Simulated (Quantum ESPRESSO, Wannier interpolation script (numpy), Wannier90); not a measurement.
# MnAu: intrinsic Hall effects, part 2 of 2

How large a transverse current does the Berry curvature of MnAu drive, and how does it follow the filling?

Quantum ESPRESSO and Wannier90; PBE, plane waves, spinors with spin–orbit coupling; Wannier interpolation.

So far. Step 2 (Self-consistent run): The run ends ferromagnetic, in the typed pattern.

### 9. Berry-phase sums

The Berry curvature peaks sharply where spin–orbit coupling splits states near the Fermi energy, so the sum is repeated on finer meshes, and a temperature smooths the occupation step.

A script takes Wannier90's subspace and gauge as they are, with no iterations of its own, and reads the exact spin matrices. Pairs of states closer than 0.02 eV are damped in the spin and orbital sums (the key broadening serves the optics alone). Meshes are rounded to multiples of the Wannier mesh, and the results are averaged over the point group, which imposes its zeros and equalities. Vectors are given as (σ_yz, σ_zx, σ_xy). The axis is that of the majority spin, which the programs print as a positive magnetization (up less down electrons); the magnetic moment of electrons points against their spin, so papers that count along it give the other sign.

Input file berry.in:

```
seed = w
model = wannier90
reduce_mesh = true
fermi_energy = 17.10309
temperature = 300
threads = 4
electrons = 18
moments = 4.003 -0.000 -0.000  0.089 -0.000 -0.000
meshes = 24 24 24  52 52 52  76 76 76
outer_window = 7.77 55.31
frozen_window = 7.77 20.1
broadening = 0.1
plane = -0.5 -0.5 -0.0  1 0 0  0 1 0
plane_points = 61
node_window = 0.2
node_mesh = 14
```

Command:

```bash
> python berry.py berry.in
```

Elapsed: 79 s, on 4 threads of Intel Xeon Platinum 8375C at 2.90GHz (Ice Lake), shared host; peak memory 0.36 GiB.

Counting electrons on the dense mesh moves the Fermi energy by +20 meV from the typed one; the mesh and smearing of the self-consistent run and the miss of the model all enter. All sums of the script use the moved value.

The model follows the run's bands within 1.5 eV of the Fermi energy to 15 meV r.m.s. and 84 meV at worst, inside the 50 and 400 meV that were set as limits.

On the meshes from coarse to fine the Hall conductivity along the spin axis at 300 K reads -220, -205 and -223 S/cm. The last step changes it by about 8 %.

On the meshes from coarse to fine the spin Hall component x:yz at 300 K reads 113, 144 and 142 (hbar/e) S/cm. The last step changes it by about 1 %.

T = 300 K, mesh [76, 76, 76]. Anomalous Hall conductivity, yz against shift of the Fermi energy, zero at the neutral filling:

shift of the Fermi energy (eV), anomalous Hall conductivity, yz (S/cm) and a bar from the least value:
```
    -1.50        155 ########################
    -1.40        303 ##############################
    -1.30        276 #############################
    -1.20        210 ###########################
    -1.10        116 #######################
    -1.00        108 #######################
    -0.90        -23 ##################
    -0.80       -154 #############
    -0.65       -300 ########
    -0.55       -360 #####
    -0.45       -446 ##
    -0.35       -503 
    -0.25       -445 ##
    -0.15       -372 #####
    -0.05       -312 #######
     0.00       -223 ##########
     0.05       -147 #############
     0.15        -14 ##################
     0.25       -158 #############
     0.35       -235 ##########
     0.45       -168 ############
     0.55       -109 ###############
     0.65       -257 #########
     0.80       -389 ####
     0.90       -218 ###########
     1.00          8 ###################
     1.10        173 #########################
     1.20        142 ########################
     1.30        165 #########################
     1.40        236 ###########################
     1.50        182 #########################
```

T = 300 K, mesh [76, 76, 76]. The spin Hall conductivity, x:yz by shift of the Fermi energy, zero at the neutral filling:

```
shift of the Fermi energy (eV)  spin Hall conductivity, x:yz ((hbar/e) S/cm)
                         -1.50                                           425
                         -1.40                                           411
                         -1.35                                           416
                         -1.25                                           398
                         -1.20                                           377
                         -1.10                                           377
                         -1.00                                           417
                         -0.95                                           414
                         -0.85                                           393
                         -0.75                                           342
                         -0.70                                           315
                         -0.60                                           255
                         -0.55                                           225
                         -0.45                                           168
                         -0.35                                           118
                         -0.30                                           105
                         -0.20                                           111
                         -0.10                                           132
                         -0.05                                           136
                          0.00                                           142
                          0.05                                           148
                          0.10                                           151
                          0.20                                           207
                          0.30                                           270
                          0.35                                           280
                          0.45                                           279
                          0.55                                           252
                          0.60                                           211
                          0.70                                           104
                          0.75                                          40.8
                          0.85                                         -19.9
                          0.95                                         -44.8
                          1.00                                         -42.3
                          1.10                                          -3.6
                          1.20                                         -13.3
                          1.25                                         -23.5
                          1.35                                         -22.7
                          1.40                                          -8.9
                          1.50                                          -6.1
```

Sign(Ω) log10(1 + |Ω|/Å²), Ω along x of the filled states over k along [1.0, 0.0, 0.0] and k along [0.0, 1.0, 0.0].

Ten even steps from '_' (-0.47) to '@' (1.05), each cell a mean:
```
====--::::::::::::::::::::::::::::::::::::::::::::::::--====
--==@@**==--::::::::::::::........::::::::::::::--==**@@==--
--++%%__..--====----::................::----====--..__%%++--
----++--__::--------::....________....::--------::__--++----
::------::----------------------------------------::------::
::::--::::::------------------------------------::::::--::::
::::::::::::::::::------------------------::::::::::::::::::
::::::::::::::::::::--------------------::::::::::::::::::::
::::::::::::::::::::::----------------::::::::::::::::::::::
........::::::::::::::----------------::::::::::::::........
........----::::::::::----------------::::::::::----........
........----::::::::::----------------::::::::::----........
........::::::::::::::----------------::::::::::::::........
::::::::::::::::::::::----------------::::::::::::::::::::::
::::::::::::::::::::--------------------::::::::::::::::::::
::::::::::::::::::------------------------::::::::::::::::::
::::--::::::------------------------------------::::::--::::
::------::----------------------------------------::------::
----++--__::--------::....________....::--------::__--++----
--++%%__..--====----::................::----====--..__%%++--
--==@@**==--::::::::::::::........::::::::::::::--==**@@==--
====--::::::::::::::::::::::::::::::::::::::::::::::::--====
```
Columns: k along [1.0, 0.0, 0.0] from -0.5 to 0.5; rows upwards: k along [0.0, 1.0, 0.0] from -0.5 to 0.5.

Touching points found near the Fermi energy:

```
     k1       k2       k3  lower band of the model  E - EF (eV)  Chern number (0: line or unresolved)
 0.2738   0.3829   0.3648                       18         -0.1                                     0
      0   -0.421     0.38                       19       -0.018                                     0
 0.2738  -0.3829   0.3648                       18         -0.1                                     0
   0.35    0.335   0.3448                       18       -0.067                                     0
-0.2738   0.3829   0.3648                       18         -0.1                                     0
-0.2738  -0.3829  -0.3648                       18         -0.1                                     0
      0  -0.4139  -0.3457                       19        0.164                                     0
      0   0.3747  -0.4012                       19        0.153                                     0
 0.2738   0.3829  -0.3648                       18         -0.1                                     0
  -0.35   -0.335  -0.3448                       18       -0.067                                     0
    0.5   0.1627   0.3518                       18       -0.055                                     0
   0.35    0.335  -0.3448                       18       -0.067                                     0
  -0.35    0.335   0.3448                       18       -0.067                                     0
   -0.5  -0.2532  -0.2806                       18         0.14                                     0
   -0.5  -0.2228   0.3056                       18        0.098                                     0
   0.35   -0.335   0.3448                       18       -0.067                                     0
    0.5   0.2457    0.287                       18        0.131                                     0
      0   0.4206  -0.3969                       19       -0.093                                     0
      0   0.4086   0.4073                       19       -0.069                                     0
   -0.5   0.3623   0.1677                       18        0.086                                     0
   -0.5  -0.3236  -0.2126                       18        0.157                                     0
```

Lorentzian half width 0.1 eV; sound only where both levels lie in the frozen window. Table of interband conductivity by photon energy:

```
photon energy (eV)  Re xx (S/cm)  Re yy (S/cm)  Re zz (S/cm)  Re yz (S/cm)  Im yz (S/cm)
             0.000          3227          3001          2747          -195             0
             0.500          3022          3326          3282          -202          -342
             1.000          1377          1473          1508            82          -100
             1.500          1159          1213          1226             3             1
             2.000          1858          1881          1944           -45           -78
             2.500          2414          2447          2476            40          -119
             3.000          3076          3045          3003            61           -25
             3.500          3706          3662          3553            17           -79
             4.000          3848          4016          3896           110          -221
             4.500          5320          5409          5184           453           304
             5.000          6448          6502          6807           -99            95
             5.500          5725          5660          6115          -274           434
             6.000          4140          4125          4353          -464           -81
```

### 10. Spin Hall conductivity by postw90

postw90 gives one component by its own formula, as a check of size and sign.

Input file w.win:

```
(the same file with)
berry = true
berry_task = shc
shc_method = qiao
berry_kmesh = 20 20 20
shc_alpha = 1
shc_beta = 2
shc_gamma = 3
kubo_adpt_smr = false
kubo_smr_fixed_en_width = 0.1
fermi_energy_min = 16.1031
fermi_energy_max = 18.1031
fermi_energy_step = 0.1
```

Command:

```bash
> OMP_NUM_THREADS=1 mpirun -n 4 postw90.x w > shc.out
```

The component asked for, z:xy, has its spin off the axis of the moments.

T = 0 K, mesh [20, 20, 20]. Spin Hall conductivity, z:xy against shift of the Fermi energy, zero at the Fermi energy typed for the model:

```
shift of the Fermi energy (eV)  spin Hall conductivity, z:xy ((hbar/e) S/cm)
                        -1.000                                           369
                        -0.900                                           237
                        -0.800                                           250
                        -0.700                                           190
                        -0.600                                          -6.7
                        -0.500                                          41.1
                        -0.400                                         -21.6
                        -0.300                                          43.3
                        -0.200                                         -89.2
                        -0.100                                          -304
                         0.000                                         -44.9
                         0.100                                          -117
                         0.200                                          -231
                         0.300                                          -161
                         0.400                                          -239
                         0.500                                         -30.6
                         0.600                                         -77.4
                         0.700                                          98.2
                         0.800                                           396
                         0.900                                           419
                         1.000                                           978
```

The scan is centred on the Fermi energy typed for the model. At zero temperature and on this coarse mesh it is a rough check: at zero shift it gives -44.9, and the dense sum at 300 K gave -148 for this component, at a Fermi energy moved by +20 meV. The two also damp close pairs of states differently (0.1 and 0.02 eV), which matters where spin–orbit splittings are that small.

### 11. A check by hand

The volume an atom is 16.83 Å³, and its cube root, d = 2.56 Å, serves as a length scale. One conductance quantum over that length gives (e²/h)/d = 3.874×10⁻⁵ S / 2.56×10⁻⁸ cm = 1513 S/cm. The computed -223 S/cm is -0.15 of that. For a sample with a resistivity of 50 μΩ cm (σ = 2×10⁴ S/cm, a value assumed for the example) the Hall angle would be -223/20000 = -1.1 %.

### 12. Results

```yaml
state: ferromagnetic
anomalous_hall_conductivity_at_300_k_yz_zx_xy: -223, 0, 0 S/cm
anomalous_nernst_conductivity_at_300_k: -1.2, 0, 0 A/(m K), in doubt
spin_hall_conductivity_x_yz_spin_current_field_at_300_k: 142 (hbar/e) S/cm
wannier_functions: 36, miss along the path 15 meV r.m.s. near the Fermi energy
```

In words: At 300 K the intrinsic Hall conductivity along the spin axis is -223 S/cm. The spin Hall conductivity x:yz is 142 (hbar/e) S/cm. In doubt: the Nernst value (the coarsest mesh lies far off, so two meshes alone agree; not checked against a second model). A shift of the Fermi energy by ±0.1 eV moves the largest component between -367 and -73.4 S/cm, so doping, disorder or another functional can change it much. The curvature on the map reaches about 43 Å². In the results only the spin Hall component with the spin along the moments is given; where spin–orbit splittings are small, it also hangs on the damping of close pairs (0.02 eV here). Only the intrinsic part is computed; wherever there are carriers, scattering adds side-jump and skew parts of either sign. The typed magnetic state was kept; it was not shown to be the lowest, and a real sample may order otherwise. The cell comes from a database of computed structures and need not be a phase that has been made.

[Logs and program files are shortened in this print: banners, set-up blocks, solver, clock and traceback lines can be left out without a mark of their own.]

[Logs are printed without paths, hosts, clocks, repeated set-up lines and the standing remarks that a program may print on its own settings, such as how far it seeks lower states.]

[Hosts, paths, dates, database ids (printed as entryN), source tags and the programs' standing remarks are cut or masked in the printed files.]

[Where a cell is said to come from a database of computed structures, the database is the Materials Project.]

[Lattice constants of own cells that a recipe calls measured were typed without a cited source.]

[This study's Quantum ESPRESSO runs used version 7.5.]
